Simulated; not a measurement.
## From PBE to G0W0: As2O3 (layers cut from the bulk crystal)

How far does one-shot GW move the PBE gap of As2O3 (layers cut from the bulk crystal)?

Main program and level: unnamed code; PBE, then G0W0 on it, plane waves, PAW.

Report form: the programs' logs are mostly left out.

## 1. Set-up

The cell holds 10 atoms: 4 As and 6 O. Cell: a = 8.013 Å, b = 4.572 Å, c = 31.500 Å, α = 90.0°, β = 90.0°, γ = 90.0°. It derives from As2O3. Vacuum lies along c.

The start is a generated structure, not a measured one. The Coulomb interaction is cut off across the vacuum.

## 2. Relaxation

The structure is relaxed first.

This step: DFT, PBE-D3(BJ), plane waves, PAW; PAW set soft_1.

The input, input.yaml:

```yaml
crystal:
  lattice:
    - [8.0131, 0.0, 0.0]
    - [0.0, 4.5717, 0.0]
    - [0.0, 0.0, 31.5]
  atoms:
    - { symbol: As, position: [0.94469923, 0.20874, 0.4655506874] }
    - { symbol: O, position: [0.1628657, 0.1494, 0.4670036618] }
    - { symbol: O, position: [0.87594698, 0.8592, 0.4816749966] }
    - { symbol: As, position: [0.52877194, 0.66798, 0.4854334587] }
    - { symbol: O, position: [0.47004098, 0.0419, 0.4889540137] }
    - { symbol: O, position: [0.34343288, 0.5419, 0.5110459863] }
    - { symbol: As, position: [0.28470192, 0.16798, 0.5145665413] }
    - { symbol: O, position: [0.93752687, 0.3592, 0.5183250034] }
    - { symbol: O, position: [0.65060816, 0.6494, 0.5329963382] }
    - { symbol: As, position: [0.86877462, 0.70874, 0.5344493126] }
  periodic: [true, true, false]
kpoints:
  mp_grid: { grid: [2, 6, 1] }
hamiltonian:
  xc: pbe
  dispersion: d3bj
  pseudopotentials: { kind: paw, paw: { folder: soft_1 } }
scf:
  occupations: { method: fermi_dirac, width: 0.02 }
relax:
  f_tol: 0.01
  max_steps: 100
  cell: {}
output:
  write_density: true
  write_potential: true
  elf: true
  volumetric_format: npy
```

On the command line:

```
dft run input.yaml --threads 4 --pin off --max-ram 17510MiB --backend cpu --events-out ev --progress --plain --runs-dir out
```

The job ended after 2.2 min (4 threads of Arm Neoverse V1, shared host; peak memory 1.9 GiB).

The steps of the relaxation:

| step | energy less that of the first step (eV) | largest force component (eV/Å) | volume (Å³) |
| --- | --- | --- | --- |
| 1 | 0.0000 | 1.1472 | 1153.95 |
| 2 | -0.1403 | 0.5455 | 1178.45 |
| 3 | -0.1921 | 0.0819 | 1198.55 |
| 4 | -0.1975 | 0.0527 | 1189.77 |
| 5 | -0.1983 | 0.0119 | 1190.46 |
| 6 | -0.1982 | 0.0016 | 1190.82 |
| 7* | -0.2097 | 0.0019 | 1190.82 |
| 8 | -0.2085 | 0.0159 | 1197.14 |
| 9 | -0.2087 | 0.0084 | 1196.46 |
| 10* | -0.2100 | 0.0084 | 1196.46 |

Relaxation steps marked * repeat the geometry before them on a plane-wave basis chosen anew for their cell, so energy and pressure can jump there.

Forces are held to the 2 operations that the run works with; a distortion that breaks them can't arise in this run.

| cell as run | before | after | change |
| --- | --- | --- | --- |
| a (Å) | 8.013 | 8.198 | +2.3 % |
| b (Å) | 4.572 | 4.633 | +1.3 % |

The atoms that moved most (Å, along periodic axes as changes of fractional coordinates times the final cell, across vacuum about the mean position):

| atom | dx | dy | dz | length |
| --- | --- | --- | --- | --- |
| O3 | 0.007 | -0.023 | -0.049 | 0.054 |
| O8 | -0.007 | -0.023 | 0.049 | 0.054 |
| O9 | -0.016 | 0.011 | 0.034 | 0.039 |
| O2 | 0.016 | 0.011 | -0.034 | 0.039 |
| As1 | 0.034 | 0.014 | 0.001 | 0.037 |
| As10 | -0.034 | 0.014 | -0.001 | 0.037 |
| O6 | -0.011 | 0.010 | 0.021 | 0.026 |
| O5 | 0.011 | 0.010 | -0.021 | 0.026 |

The relaxed structure:

```cif
data_structure
_symmetry_space_group_name_H-M 'P 1'
_symmetry_Int_Tables_number 1
_cell_length_a 8.1981
_cell_length_b 4.6332
_cell_length_c 31.5000
_cell_angle_alpha 90.000
_cell_angle_beta 90.000
_cell_angle_gamma 90.000
_cell_volume 1196.46
loop_
_atom_site_label
_atom_site_type_symbol
_atom_site_fract_x
_atom_site_fract_y
_atom_site_fract_z
_atom_site_occupancy
As1 As 0.94886 0.21167 0.46559 1
O2 O 0.16483 0.15167 0.46594 1
O3 O 0.87674 0.85430 0.48012 1
As4 As 0.52692 0.66544 0.48522 1
O5 O 0.47137 0.04413 0.48829 1
O6 O 0.34210 0.54413 0.51171 1
As7 As 0.28655 0.16544 0.51478 1
O8 O 0.93673 0.35430 0.51988 1
O9 O 0.64864 0.65167 0.53406 1
As10 As 0.86462 0.71167 0.53441 1
```

The program's warnings for this run: xc potential rough in thin density.

## 3. Bands along the symmetry lines

Levels along a band path and on the mesh show where this functional puts the band edges.

This step: DFT, PBE, plane waves, PAW; PAW set soft_1.

The cell differs from the one that the last finished run ended in (c 31.500 → 27.500 Å).

The input, input.yaml:

```yaml
crystal:
  lattice:
    - [8.1980617427, 0.0, 0.0]
    - [0.0, 4.6331604154, 0.0]
    - [0.0, 0.0, 27.5]
  atoms:
    - { symbol: As, position: [0.9488585747, 0.2116722287, 0.4605879361] }
    - { symbol: O, position: [0.1648331314, 0.1516713201, 0.4609818507] }
    - { symbol: O, position: [0.8767442571, 0.8543001916, 0.4772318973] }
    - { symbol: As, position: [0.5269212276, 0.6654446522, 0.4830646808] }
    - { symbol: O, position: [0.4713714786, 0.0441316074, 0.4865871323] }
    - { symbol: O, position: [0.3421023774, 0.5441316074, 0.5134128677] }
    - { symbol: As, position: [0.2865526284, 0.1654446522, 0.5169353192] }
    - { symbol: O, position: [0.9367295989, 0.3543001916, 0.5227681027] }
    - { symbol: O, position: [0.6486407246, 0.6516713201, 0.5390181493] }
    - { symbol: As, position: [0.8646152813, 0.7116722287, 0.5394120639] }
  periodic: [true, true, false]
kpoints:
  mp_grid: { grid: [2, 4, 1] }
  band_path:
    path: [[0, 0, 0], [0.5, 0, 0], [0.5, 0.5, 0], [0, 0.5, 0], [0, 0, 0]]
    npoints: 10
hamiltonian:
  xc: pbe
  pseudopotentials: { kind: paw, paw: { folder: soft_1 } }
scf:
  occupations: { method: fermi_dirac, width: 0.02 }
  n_extra_bands: 7
output:
  eigenvalues: true
  forces: true
  stress: true
  write_density: true
  write_potential: true
  elf: true
  volumetric_format: npy
```

Elapsed: 43 s, on 4 threads; peak memory 2.5 GiB.

This step gave:

```yaml
filled_bands: 48
gap: 3.971 eV
valence_top_at: Γ
conduction_bottom_at: X
least_direct_gap: 4.027 eV
cell_height: 27.5 Å
thickness_between_outer_atoms: 2.168 Å
ionisation_potential_top_face: 6.189 eV
electron_affinity_top_face: 2.219 eV
```

Over mesh and path the gap is 3.971 eV, from k = Γ to k = (0.500, 0.000, 0.000). The least direct gap found is 4.027 eV, at k = (0.500, 0.000, 0.000). The program's warnings for this run: xc potential rough in thin density.

The electronic bands at the labelled points (eV, zero at the top of the highest nominally filled band):

| point | band 45 | band 46 | band 47 | band 48 | band 49 | band 50 | band 51 | band 52 |
| --- | --- | --- | --- | --- | --- | --- | --- | --- |
| Γ | -1.23 | -0.84 | -0.71 | 0.00 | 4.08 | 4.38 | 4.57 | 5.08 |
| halfway | -1.21 | -1.02 | -0.58 | -0.03 | 4.02 | 4.14 | 4.80 | 4.98 |
| X | -1.30 | -1.14 | -0.50 | -0.06 | 3.97 | 4.00 | 4.90 | 4.92 |
| halfway | -1.13 | -1.06 | -0.68 | -0.32 | 4.13 | 4.19 | 4.35 | 4.89 |
| S | -1.13 | -1.13 | -0.60 | -0.60 | 4.19 | 4.19 | 4.55 | 4.55 |
| halfway | -1.21 | -1.21 | -0.59 | -0.59 | 4.30 | 4.30 | 4.58 | 4.58 |
| Y | -1.30 | -1.30 | -0.60 | -0.60 | 4.40 | 4.40 | 4.64 | 4.64 |
| halfway | -1.18 | -1.05 | -0.76 | -0.27 | 4.31 | 4.32 | 4.60 | 4.90 |
| Γ | -1.23 | -0.84 | -0.71 | 0.00 | 4.08 | 4.38 | 4.57 | 5.08 |

Electrostatic potential energy in the ca plane at fractional y = 0.152, with atoms of O and As within 0.2 Å of it. With pseudopotentials it is smooth inside the atoms' cores, unlike the true potential.

Ten even steps from '0' (-23 eV) to '9' (1 eV), each cell a mean:
```
99999999999999999985069704789999999999999999
99999999999999999986149504789999999999999999
99999999999999999987301026899999999999999999
99999999999999999998743468999999999999999999
99999999999999999999887789999999999999999999
99999999999999999999999999999999999999999999
99999999999999999999999999999999999999999999
99999999999999999999999999999999999999999999
99999999999999999999999999999999999999999999
99999999999999999999999988999999999999999999
99999999999999999999999413899999999999999999
99999999999999999999998200688999999999999999
99999999999999999999999512456899999999999999
99999999999999999999999740002689999999999999
99999999999999999999999612871389999999999999
99999999999999999999998605993379999999999999
99999999999999999999951212761489999999999999
99999999999999999999700011113789999999999999
99999999999999999999600026557899999999999999
99999999999999999999710167888999999999999999
99999999999999999998620257899999999999999999
99999999999999999986203115899999999999999999
```
Columns run along c (16.0 Å, from fractional 0.17 to 0.75 of the cell; values clipped at the 3rd and 97th percentile), rows up along a (8.2 Å). Atoms in or near the plane, at fractional coordinates: O at (0.46, 0.16), As at (0.52, 0.29).

Valence density in the ca plane at fractional y = 0.152, with atoms of O and As within 0.2 Å of it. It is the smooth field of the valence electrons, not physical close to the nuclei.

Ten steps, logarithmic in the rise over the least value, from '0' (0 e/Å³) to '9' (30 e/Å³), each cell a mean:
```
00000000000000000001268731111000000000000000
00000000000000000001258631111000000000000000
00000000000000000001134311110000000000000000
00000000000000000000111110000000000000000000
00000000000000000000000000000000000000000000
00000000000000000000000000000000000000000000
00000000000000000000000000000000000000000000
00000000000000000000000000000000000000000000
00000000000000000000000000000000000000000000
00000000000000000000000121100000000000000000
00000000000000000000001343100000000000000000
00000000000000000000002444210000000000000000
00000000000000000000001333210000000000000000
00000000000000000000000122332100000000000000
00000000000000000000000125874100000000000000
00000000000000000000011126995210000000000000
00000000000000000000134334773200000000000000
00000000000000000000256532332100000000000000
00000000000000000000256531111000000000000000
00000000000000000000235421000000000000000000
00000000000000000000123210000000000000000000
00000000000000000000135421100000000000000000
```
Columns run along c (16.0 Å, from fractional 0.17 to 0.75 of the cell), rows up along a (8.2 Å). Atoms in or near the plane, at fractional coordinates: O at (0.46, 0.16), As at (0.52, 0.29).

## 4. G0W0 on the 2×4×1 mesh

G0W0 replaces the xc potential by a self-energy built once from the orbitals of the start. Levels are corrected in the window of bands that the input names, at points of the mesh.

This step: G0W0 on PBE, plane waves, PAW; PAW set soft_1.

input.yaml, the sections that differ from step 3:

```yaml
kpoints:
  mp_grid: { grid: [2, 4, 1] }
scf:
  occupations: { method: fixed }
  convergence: { dr2_threshold: 1.0e-10 }
gw:
  n_empty_bands: 715
  ecut_chi: 45.0
  qp_bands: [v3, c3]
  qp_kpoints: band_edges
  screening: { model: contour_deformation }
# crystal, hamiltonian: as in step 3
# output: removed
```

Elapsed: 14 min, on 4 threads; peak memory 13 GiB.

Numbers from this step:

```
bands summed                                    : 763
plane waves in the screening matrix             : 739
q-points in the mesh                            : 8
G0W0 gap over the corrected points              : 6.605 eV
k of the valence top                            : 0, 0, 0
k of the conduction bottom                      : -0.5, 0, 0
starting gap on the mesh                        : 3.971 eV
Z at the valence top                            : 0.7889
Z at the conduction bottom                      : 0.8274
least direct G0W0 gap over the corrected points : 6.659 eV
```

Over all 6 irreducible mesh points the G0W0 gap is 6.605 eV, from k = Γ to k = (-0.500, 0.000, 0.000). The PBE gap of this run on the mesh is 3.971 eV. Other states bound it: the two that bound the G0W0 gap lie 3.998 eV apart in PBE, so state for state the correction is 6.605 − 3.998 = +2.607 eV, while gap against gap it is 6.605 − 3.971 = +2.634 eV.

Labels follow the order of the start: v1 is the top filled band, c1 the lowest empty one; levels that stay degenerate share a row, the window can cut a multiplet, doubted levels are not marked in this list, bands outside the window were not corrected, and the list may be a part of the corrected levels. Levels before and after the correction, in eV, zero at the valence-band top of each column:

|  | conduction bottom | valence top |
| --- | --- | --- |
| Kohn-Sham | 3.97 | 0.00 |
| G0W0 | 6.61 | 0.00 |

|  | level | occupation | energy (eV) |
| --- | --- | --- | --- |
| Kohn-Sham | Γ v3 | 2 | -0.840 |
| Kohn-Sham | Γ v2 | 2 | -0.708 |
| Kohn-Sham | Γ v1 | 2 | 0.000 |
| Kohn-Sham | Γ c1 | 0 | 4.078 |
| Kohn-Sham | Γ c2 | 0 | 4.380 |
| Kohn-Sham | Γ c3 | 0 | 4.566 |
| Kohn-Sham | (-0.5 0 0) v3 | 2 | -1.142 |
| Kohn-Sham | (-0.5 0 0) v2 | 2 | -0.499 |
| Kohn-Sham | (-0.5 0 0) v1 | 2 | -0.056 |
| Kohn-Sham | (-0.5 0 0) c1 | 0 | 3.971 |
| Kohn-Sham | (-0.5 0 0) c2 | 0 | 3.998 |
| Kohn-Sham | (-0.5 0 0) c3 | 0 | 4.904 |
| G0W0 | Γ v3 | 2 | -0.971 |
| G0W0 | Γ v2 | 2 | -0.773 |
| G0W0 | Γ v1 | 2 | 0.000 |
| G0W0 | Γ c1 | 0 | 6.714 |
| G0W0 | Γ c2 | 0 | 7.038 |
| G0W0 | Γ c3 | 0 | 7.330 |
| G0W0 | (-0.5 0 0) v3 | 2 | -1.318 |
| G0W0 | (-0.5 0 0) v2 | 2 | -0.558 |
| G0W0 | (-0.5 0 0) v1 | 2 | -0.053 |
| G0W0 | (-0.5 0 0) c1 | 0 | 6.638 |
| G0W0 | (-0.5 0 0) c2 | 0 | 6.605 |
| G0W0 | (-0.5 0 0) c3 | 0 | 7.625 |

The parts of the quasiparticle energy for the two states that bound the G0W0 gap, in eV on the run's own scale (QP = start + Σx + Σc − Vxc, with Σc at the quasiparticle energy):

| edge | k | band | start | Σx | Σc | Vxc | Z | QP |
| --- | --- | --- | --- | --- | --- | --- | --- | --- |
| valence top | Γ | 48 | −6.189 | −22.446 | 2.705 | −18.755 | 0.789 | −7.175 |
| conduction bottom | (-0.500, 0.000, 0.000) | 50 | −2.191 | −8.724 | −2.889 | −13.233 | 0.827 | −0.569 |

## 5. The runs together

Each gap is the least one over the points named; times are wall times on shared hosts, not benchmarks. A G0W0 time includes the run's own self-consistent start. Rows marked * are further runs, not shown as steps, whose inputs differ from the G0W0 step on the same start in the columns given; solver thresholds can differ too. Symmetry makes (0.500, 0.000, 0.000) and (-0.500, 0.000, 0.000) one point.

| level | mesh | files, cutoff | bands summed, screening | points | gap (eV) | valence top | conduction bottom | least direct gap (eV) | time |
| --- | --- | --- | --- | --- | --- | --- | --- | --- | --- |
| PBE | 2×4×1 | soft_1 PAW, 420 eV | - | mesh and path | 3.971 | Γ | (0.500, 0.000, 0.000) | 4.027 | 43 s |
| G0W0@PBE* | 2×4×1 | soft_1 PAW, 420 eV | 165, 13.5 eV | all 6 irreducible mesh points | 7.315 | Γ | (-0.500, 0.000, 0.000) | 7.351 | 82 s |
| G0W0@PBE* | 2×4×1 | soft_1 PAW, 420 eV | 380, 27 eV | all 6 irreducible mesh points | 6.810 | Γ | (-0.500, 0.000, 0.000) | 6.856 | 3.7 min |
| G0W0@PBE | 2×4×1 | soft_1 PAW, 420 eV | 763, 45 eV | all 6 irreducible mesh points | 6.605 | Γ | (-0.500, 0.000, 0.000) | 6.659 | 14 min |
| G0W0@PBE* | 2×2×1 | soft_1 PAW, 420 eV | 380, 27 eV | all 4 irreducible mesh points | 6.804 | Γ | (-0.500, 0.000, 0.000) | 6.853 | 83 s |

## 6. What came out

```yaml
pbe_gap_over_mesh_and_path: 3.971 eV, from k = Γ to k = (0.500, 0.000, 0.000)
g0w0_pbe_gap_over_all_6_irreducible_mesh_points: 6.605 eV, from k = Γ to k = (-0.500, 0.000, 0.000)
estimated_limit_in_bands_and_cutoff_on_this_mesh: 6.402 eV
gw_settings: 2×4×1 mesh, 715 empty bands, screening to 45 eV, PAW set soft_1 files
known_limits: finite bands, screening cutoff and k mesh; no spin-orbit coupling in G0W0; screening cutoff under 40 eV in some runs; crude mesh
```

In words: Over all 6 irreducible mesh points the G0W0 gap is 6.605 eV, from k = Γ to k = (-0.500, 0.000, 0.000). The PBE gap of this run on the mesh is 3.971 eV. Other states bound it: the two that bound the G0W0 gap lie 3.998 eV apart in PBE, so state for state the correction is 6.605 − 3.998 = +2.607 eV, while gap against gap it is 6.605 − 3.971 = +2.634 eV. The valence state moves by −7.175 − (−6.189) = −0.986 eV and the conduction state by −0.569 − (−2.191) = +1.622 eV, on the run's own scale; with 165 bands the edge states move by −1.272 and +2.045 eV, so the split between the edges depends on the bands and cutoff. Both edges that PBE shows over mesh and path lie at k points where levels were corrected. Levels at other points were not corrected, so a lower G0W0 gap elsewhere in the zone is not ruled out. From 165 bands and 13.5 eV to 763 bands and 45 eV the gap moves by 6.605 − 7.315 = −0.710 eV (rung by rung 7.315, 6.810, 6.605 eV); bands and screening cutoff rise together, so their parts are not told apart. A line in one over the bands through the two highest rungs gives 6.605 + (6.605 − 6.810) × 380 / (763 − 380) = 6.402 eV, and through the pair below 6.810 + (6.810 − 7.315) × 165 / (380 − 165) = 6.422 eV. The two agree within 0.03 eV and the same two states bound the gap in each rung, so 6.402 eV is taken as an estimate of the limit on this mesh. With the 2×2×1 mesh in place of the 2×4×1 mesh and all else as in the G0W0@PBE row with 380 bands, the gap differs by 6.804 − 6.810 = −0.006 eV, and that of the start by 3.977 − 3.971 = +0.006 eV. The G0W0 runs are scalar-relativistic. G0W0 is shown with one set of atomic data (soft_1 PAW), so the error from the files is not known here. A screening cutoff under 40 eV is crude: G0W0@PBE with 165 bands at 13.5 eV and G0W0@PBE with 380 bands at 27 eV. The 2×2×1 mesh is crude for this cell: the images of its supercell lie only 9 Å apart. Failed or unusable runs on PBE in this series, left out of the table: PBE+SOC (4×6×1 mesh, soft_1 PAW files, 420 eV) reached its time limit after 6.8 min.

[Paths, hosts, dates, memory and timing lines, banners, echoed tables and standing remarks are left out of the program output.]

[Logs are printed without paths, hosts, clocks, repeated set-up lines and the standing remarks that a program may print on its own settings, such as how far it seeks lower states.]

[Runs of the session that timed out or met a known fault of the program may be left out.]

[Cells called generated may have been cut or substituted from an entry of the Crystallography Open Database or the Materials Project.]

[Hosts, paths, dates, database ids (printed as entryN), source tags and the programs' standing remarks are cut or masked in the printed files.]
